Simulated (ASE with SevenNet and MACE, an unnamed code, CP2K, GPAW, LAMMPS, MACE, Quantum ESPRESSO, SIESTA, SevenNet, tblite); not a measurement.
## Machine-learned potentials on glassy 83P2O5-8BaO-8K2O (mol %) (75 atoms): settings against a plane-wave reference

How do the settings of machine-learned potentials change the result for glassy 83P2O5-8BaO-8K2O (mol %) (75 atoms)? A plane-wave run serves as the yardstick.

Calculated with ASE with SevenNet and MACE; the method is named at each step.

## (1) The structure

The cell holds 75 atoms: 20 P, 1 Ba, 2 K and 52 O. Cell: a = 10.140 Å, b = 10.140 Å, c = 10.140 Å, α = 90.0°, β = 90.0°, γ = 90.0°. 75 atoms (20 P, 1 Ba, 2 K, 52 O) placed at random at 2.53 g/cm³, melted at 4000 K for 10 ps at fixed volume with the Morse and Coulomb pair potential with partial charges (Pedone, Malavasi, Menziani, Cormack and Segre, J. Phys. Chem. B 110, 11780 (2006)). Quenched from 4000 K to 300 K at 20 K/ps and fixed volume, held 10 ps at zero pressure.

The yardstick, on the same geometry:

* method: Kohn-Sham DFT, PBE, PAW, plane waves (unnamed code); cutoff 420 eV, Γ point, fermi-dirac smearing of 0.05 eV; PAW set soft_2
* r.m.s. force component: 1.543 eV/Å
* longest force: 8.113 eV/Å
* pressure: 2.391 GPa
* spacing of highest filled and lowest empty level: 0.2593 eV
* SCF cycles: 13
* time: 9.6 s on 8 threads of Arm Neoverse V1, shared host
* CPU time: 68 s

## (2) SevenNet 0 potential

Method: machine-learned interatomic potential SevenNet 0, trained on PBE(+U) plane-wave data.

The input, run.py:

```python
import numpy as np
from ase.io import read
import mlip  # loads the published weights by name

atoms = read("structure.xyz")
atoms.calc = mlip.calc("7net-0")
energy = atoms.get_potential_energy()
forces = atoms.get_forces()
print(f"energy {energy:.6f} eV")
print("forces (eV/A)")
for i, (a, f) in enumerate(zip(atoms, forces)):
    print(f"{i:4d} {a.symbol:2s} {f[0]:10.5f} {f[1]:10.5f} {f[2]:10.5f}")
stress = -atoms.get_stress(voigt=False) * 160.21766
print("stress (GPa, compression positive)")
for row in stress:
    print(" ".join(f"{x:10.4f}" for x in row))
```

The input, structure.xyz:

```xyz
75
Lattice="10.13964 0.00000 0.00000 0.00000 10.13964 0.00000 0.00000 0.00000 10.13964" Properties=species:S:1:pos:R:3 pbc="T T T"
P 0.89918 6.23263 6.16064
P 6.53530 1.09944 8.88496
P 2.82105 1.21706 0.84909
P 8.22365 5.99395 4.93456
P 4.69161 5.37888 2.58145
P 3.06937 4.16638 0.18738
P 5.03433 7.84646 8.14081
P 4.74637 4.81734 7.75155
P 10.05528 7.93143 8.52561
P 6.65992 8.43456 5.57335
P 6.77369 3.46157 4.00719
P 7.64407 1.23268 6.06442
P 7.57269 4.81156 9.07173
P 2.49952 9.66946 8.43152
P 8.50584 8.79644 2.07193
P 9.45603 3.80328 2.18509
P 0.35996 6.49150 1.04824
P 9.15964 1.24870 0.40123
P 5.25193 1.09011 2.76832
P 5.79349 7.71738 0.94623
Ba 2.85573 8.43547 3.59592
K 2.08187 2.37308 4.96254
K 0.76311 2.75778 7.52594
O 8.37149 6.12505 3.46613
O 9.56807 7.71079 1.59588
O 6.20820 4.74697 8.29473
O 3.85357 4.49511 9.04821
O 3.99877 4.56740 1.44003
O 7.14743 4.53161 0.32954
O 5.84064 8.25417 6.91797
O 0.21080 7.00244 9.74632
O 7.78440 1.29260 9.81324
O 7.91886 6.27684 8.88892
O 1.62954 7.30389 5.43099
O 6.98530 1.43892 7.43590
O 0.23838 1.14132 9.71276
O 4.24212 1.30477 1.60815
O 5.69290 2.45024 3.34344
O 5.50978 2.12273 9.30890
O 4.47483 0.38419 3.88206
O 5.72880 8.06284 4.50271
O 7.17126 9.90856 5.70527
O 1.75183 4.92584 0.07939
O 9.29643 2.53552 1.24363
O 3.65199 8.60470 8.16089
O 2.69319 2.67950 0.39169
O 4.68979 8.70762 1.35253
O 5.51424 7.49684 9.60437
O 4.58281 6.40115 7.65401
O 1.20814 8.83974 8.59395
O 0.22257 6.99737 7.34201
O 5.97620 9.82693 8.85687
O 8.99062 10.09432 1.26340
O 9.10235 1.31562 6.16500
O 1.82169 0.81198 1.85616
O 5.35606 6.50651 1.77099
[... 15 atom lines left out ...]
O 8.49073 8.90331 3.52018
O 0.48001 3.68201 3.13538
O 1.65438 6.85916 1.68460
O 6.52608 0.46815 2.27108
```

Launch:

```
$ OMP_NUM_THREADS=1 python run.py > output.txt
```

The log of the run:

```text
energy -507.441467 eV
forces (eV/A)
   0 P     1.17367   -0.47338   -0.03300
   1 P    -5.34766    0.43096    2.22391
   2 P     0.96927   -1.53390    4.29483
   3 P     0.63655   -1.39046   -5.26741
   4 P     0.61201   -0.83276    1.12213
   5 P    -2.82079    3.66583    1.35868
   6 P    -0.24233    0.37497    0.54913
   7 P     3.29907   -1.04220    0.64501
   8 P    -1.47655   -0.50629   -0.47254
   9 P    -2.44076    0.58420   -2.51910
  10 P     1.57349    1.54366   -2.35192
  11 P     2.47486    0.50848    0.49488
  12 P     1.35942    0.76040    0.75143
  13 P    -0.04785    2.49091   -2.61673
  14 P     1.19154   -0.87193    0.00888
  15 P     0.79950   -1.54297    3.92517
  16 P     0.43952    2.22480    2.77893
  17 P     0.74150   -1.08434   -1.69893
  18 P     2.18235   -4.99464    1.46960
  19 P    -3.24266    6.22051    4.26067
  20 Ba    0.68526    0.07370   -0.86498
  21 K     0.35330    0.14013   -0.54701
  22 K    -0.80457    0.04984    0.85294
  23 O    -0.34677    0.75548    0.34948
[...]
67 O    -1.23859   -1.07188   -1.59916
  68 O    -0.57977   -0.81948    1.93392
  69 O    -0.76137    0.91456    1.17900
  70 O    -0.44369   -1.12029    0.78065
  71 O     0.12224    0.76391    0.38161
  72 O    -0.95714   -0.54672   -0.74287
  73 O    -0.34051   -0.55527    0.09572
  74 O    -0.90755    0.78521    0.10995
stress (GPa, compression positive)
   -0.3154    -1.0974    -0.6049
   -1.0974     1.2226     0.1220
   -0.6049     0.1220     4.9674
```

Banners, paths, timers and routine set-up lines are dropped from the logs unmarked, and long logs keep their key lines alone; longer cuts are marked.

Numbers from this run, and their distance from the reference:

```yaml
r_m_s_force_component: 1.469 eV/Å
r_m_s_difference_of_force_components: 265.1 meV/Å
longest_difference_of_force_vectors: 1802 meV/Å
force_difference_over_r_m_s_force: 17.18 %
slope_of_forces_against_the_reference_s: 0.938
correlation_of_force_components: 0.9857
pressure: 1.958 GPa
pressure_difference: -0.4332 GPa
```

Length of the force difference by element (eV/Å):

```tsv
element	atoms	mean	most
Ba	1	0.100	0.100
K	2	0.20	0.25
O	52	0.26	1.6
P	20	0.51	1.8
```

The surroundings of O43, which has 1 bonded neighbour where the commonest count for O is 2, nearest first, numbered as they follow in the input and with coordinates relative to it.

```tsv
atom	x	y	z	distance (Å)	bonds	Fx	Fy	Fz (eV/Å)
O43	0.00	0.00	0.00	0.00	1	2.40	-1.99	-0.25
P6	1.32	-0.76	0.11	1.52	4	-2.82	3.67	1.36
P17	-1.39	1.57	0.97	2.31	4	0.44	2.22	2.78
O27	2.10	-0.43	-1.17	2.44	2	0.52	-0.57	-0.99
O46	0.94	-2.25	0.31	2.46	2	0.07	0.75	-1.57
O74	-0.10	1.93	1.61	2.51	2	-0.34	-0.56	0.10
O66	-2.15	0.20	1.34	2.54	2	-0.98	1.59	-1.89
O31	-1.54	2.08	-0.47	2.63	2	0.22	-1.00	-1.71
O28	2.25	-0.36	1.36	2.65	2	-0.64	-2.13	-2.24
```

Atoms are counted from 1 here, from 0 in the log.

Forces lie 17 % from the reference's.

## (3) SevenNet l3i5 potential

Method: machine-learned interatomic potential SevenNet l3i5, trained on PBE(+U) plane-wave data.

run.py, as its differences from that of step 2:

```diff
@@ -5,3 +5,3 @@
 atoms = read("structure.xyz")
-atoms.calc = mlip.calc("7net-0")
+atoms.calc = mlip.calc("7net-l3i5")
 energy = atoms.get_potential_energy()
```

structure.xyz is that of step 2.

The log of the run:

```text
energy -507.119202 eV
forces (eV/A)
   0 P     1.20454   -0.32648    0.03339
   1 P    -4.98295    0.18273    2.06140
   2 P     1.25518   -1.66231    4.40247
   3 P     0.74813   -1.21640   -5.37424
   4 P     0.36174   -0.83161    0.90347
   5 P    -2.70382    3.69990    1.30162
   6 P     0.01223    0.50050    0.87421
   7 P     3.75966   -0.99080    0.86168
   8 P    -1.50403   -0.59018   -0.50781
   9 P    -2.69440    0.40514   -2.65043
  10 P     1.22874    1.59912   -2.20564
  11 P     2.60665    0.34879    0.84741
  12 P     1.64596    0.84320    0.88379
  13 P     0.13199    2.41244   -2.56378
  14 P     1.26570   -0.96863   -0.14174
  15 P     0.71663   -1.41727    4.09044
  16 P     0.55939    1.95099    2.51668
  17 P     0.38881   -1.11834   -1.82525
  18 P     2.15663   -5.33693    1.41950
  19 P    -3.56794    6.32761    4.06628
  20 Ba    0.75994    0.16985   -0.81426
  21 K     0.34073    0.14436   -0.61963
  22 K    -0.81320    0.04698    0.84772
  23 O    -0.41525    0.68046    0.55655
[...]
67 O    -1.03216   -1.02221   -1.55659
  68 O    -0.59009   -0.83232    1.90323
  69 O    -0.70306    0.92647    1.18784
  70 O    -0.45258   -1.14129    0.81842
  71 O     0.10909    0.82872    0.42033
  72 O    -0.98803   -0.53727   -0.75844
  73 O    -0.31560   -0.53972    0.08115
  74 O    -0.72472    0.83991    0.03411
stress (GPa, compression positive)
   -0.3327    -1.1420    -0.7561
   -1.1420     1.2646     0.2406
   -0.7561     0.2406     4.9537
```

Numbers from this run, and their distance from the reference:

* r.m.s. force component: 1.483 eV/Å
* r.m.s. difference of force components: 207.6 meV/Å
* longest difference of force vectors: 1491 meV/Å
* force difference over r.m.s. force: 13.45 %
* slope of forces against the reference's: 0.9527
* correlation of force components: 0.9914
* pressure: 1.962 GPa
* pressure difference: -0.4295 GPa

Against the first run (17 %), the force difference from the reference is 13 %.

## (4) MACE MP-0b2 small potential

Method: machine-learned interatomic potential MACE MP-0b2 small, trained on PBE(+U) plane-wave data.

run.py, as its differences from that of step 3:

```diff
@@ -5,3 +5,3 @@
 atoms = read("structure.xyz")
-atoms.calc = mlip.calc("7net-l3i5")
+atoms.calc = mlip.calc("mace-mp-0b2-small")
 energy = atoms.get_potential_energy()
```

structure.xyz is that of step 3.

The log of the run:

```text
energy -509.478953 eV
forces (eV/A)
   0 P     1.43507   -0.08142    0.12072
   1 P    -3.88989   -0.26574    1.68052
   2 P     0.62160   -1.60504    3.90588
   3 P     0.74413   -1.18801   -4.73514
   4 P    -0.30193   -0.98633    0.95004
   5 P    -3.00871    3.77611    1.24201
   6 P    -0.67608    0.40827    0.36624
   7 P     2.47081   -0.74222    0.55525
   8 P    -1.46123   -0.01348   -0.53092
   9 P    -2.91564    0.49907   -2.79678
  10 P     2.27788    1.69141   -2.52594
  11 P     2.82045    0.15505    0.40058
  12 P     0.95171    0.84847    0.08599
  13 P    -0.01596    2.54759   -2.75648
  14 P     1.77076   -0.67351   -0.08744
  15 P     1.11931   -1.63415    4.14595
  16 P     0.84342    2.07019    2.25056
  17 P     0.96151   -1.33503   -1.46932
  18 P     1.13746   -4.80478    1.35150
  19 P    -3.84780    6.45007    4.30260
  20 Ba    0.39531    0.09743   -0.63370
  21 K     0.37647    0.10003   -0.78746
  22 K    -0.72840   -0.00182    0.98245
  23 O    -0.38675    0.70568    0.28719
[...]
67 O    -1.06299   -1.23961   -1.77346
  68 O    -0.71696   -0.66163    2.09447
  69 O    -0.68228    0.89603    1.23381
  70 O    -0.46210   -1.09616    0.83128
  71 O    -0.00708    0.64876    0.55750
  72 O    -0.99326   -0.55072   -0.69839
  73 O    -0.09960   -0.52198    0.28957
  74 O    -0.67484    0.58655    0.01781
stress (GPa, compression positive)
   -0.0992    -1.0228    -0.6871
   -1.0228     1.1851     0.4246
   -0.6871     0.4246     5.1260
```

Against the reference:

| Item | Value |
| --- | --- |
| r.m.s. force component | 1.419 eV/Å |
| r.m.s. difference of force components | 428.3 meV/Å |
| longest difference of force vectors | 2416 meV/Å |
| force difference over r.m.s. force | 27.75 % |
| slope of forces against the reference's | 0.8842 |
| correlation of force components | 0.9617 |
| pressure | 2.071 GPa |
| pressure difference | -0.3208 GPa |

Against the first run (17 %), the force difference from the reference is 28 %.

## (5) Side by side

Differences are against the plane-wave reference, forces as r.m.s. over components; share is that over the reference's r.m.s. force, slope the least-squares factor from reference forces to these. Total energies of different programs have different zeros and aren't compared.

```tsv
run	Δ force, r.m.s. (meV/Å)	share (%)	slope	Δ pressure (GPa)	cores	CPU time	memory (GiB)
reference	-	-	-	-	8	68 s	1.3
SevenNet 0 potential	265	17.2	0.938	-0.433	1	-	-
SevenNet l3i5 potential	208	13.5	0.953	-0.429	1	-	-
MACE MP-0b2 small potential	428	27.8	0.884	-0.321	1	-	-
```

CPU time is summed over cores on a shared host, where runs went side by side, so it is rough. Memory under MPI is the largest rank's times the ranks.

## (6) Results

- nearest in forces: SevenNet l3i5 potential, 13 %

What this shows: Machine-learned potentials differ by 13 % (SevenNet l3i5 potential) to 28 % (MACE MP-0b2 small potential); they were trained on other programs' data. Machine-learned potentials mimic data converged in k, so the reference's own k-point error enters their differences. The quench rate of 20 K/ps is many orders above laboratory rates, so the cell is likely richer in defects and strain than a real sample. The network of bonds at the start is that of the classical potential that made the cell, and needn't be the one that DFT or experiment would give. The reference's stress is far from hydrostatic: its diagonal is -0.1, 1.7, 5.5 GPa, compression counted positive. The electronic-structure runs sample only Γ, in a cell whose shortest periodic width is 10 Å. Spin–orbit coupling is left out, which matters for the levels of the heavy elements.

[Also dropped from logs without a mark: logging warnings of Python, and SIESTA's first energy breakdown and zero terms.]

[Logs are printed without paths, hosts, clocks, repeated set-up lines and the standing remarks that a program may print on its own settings, such as how far it seeks lower states.]

[Hosts, paths, dates, database ids (printed as entryN), source tags and the programs' standing remarks are cut or masked in the printed files.]

[This study's Quantum ESPRESSO runs used version 7.5.]
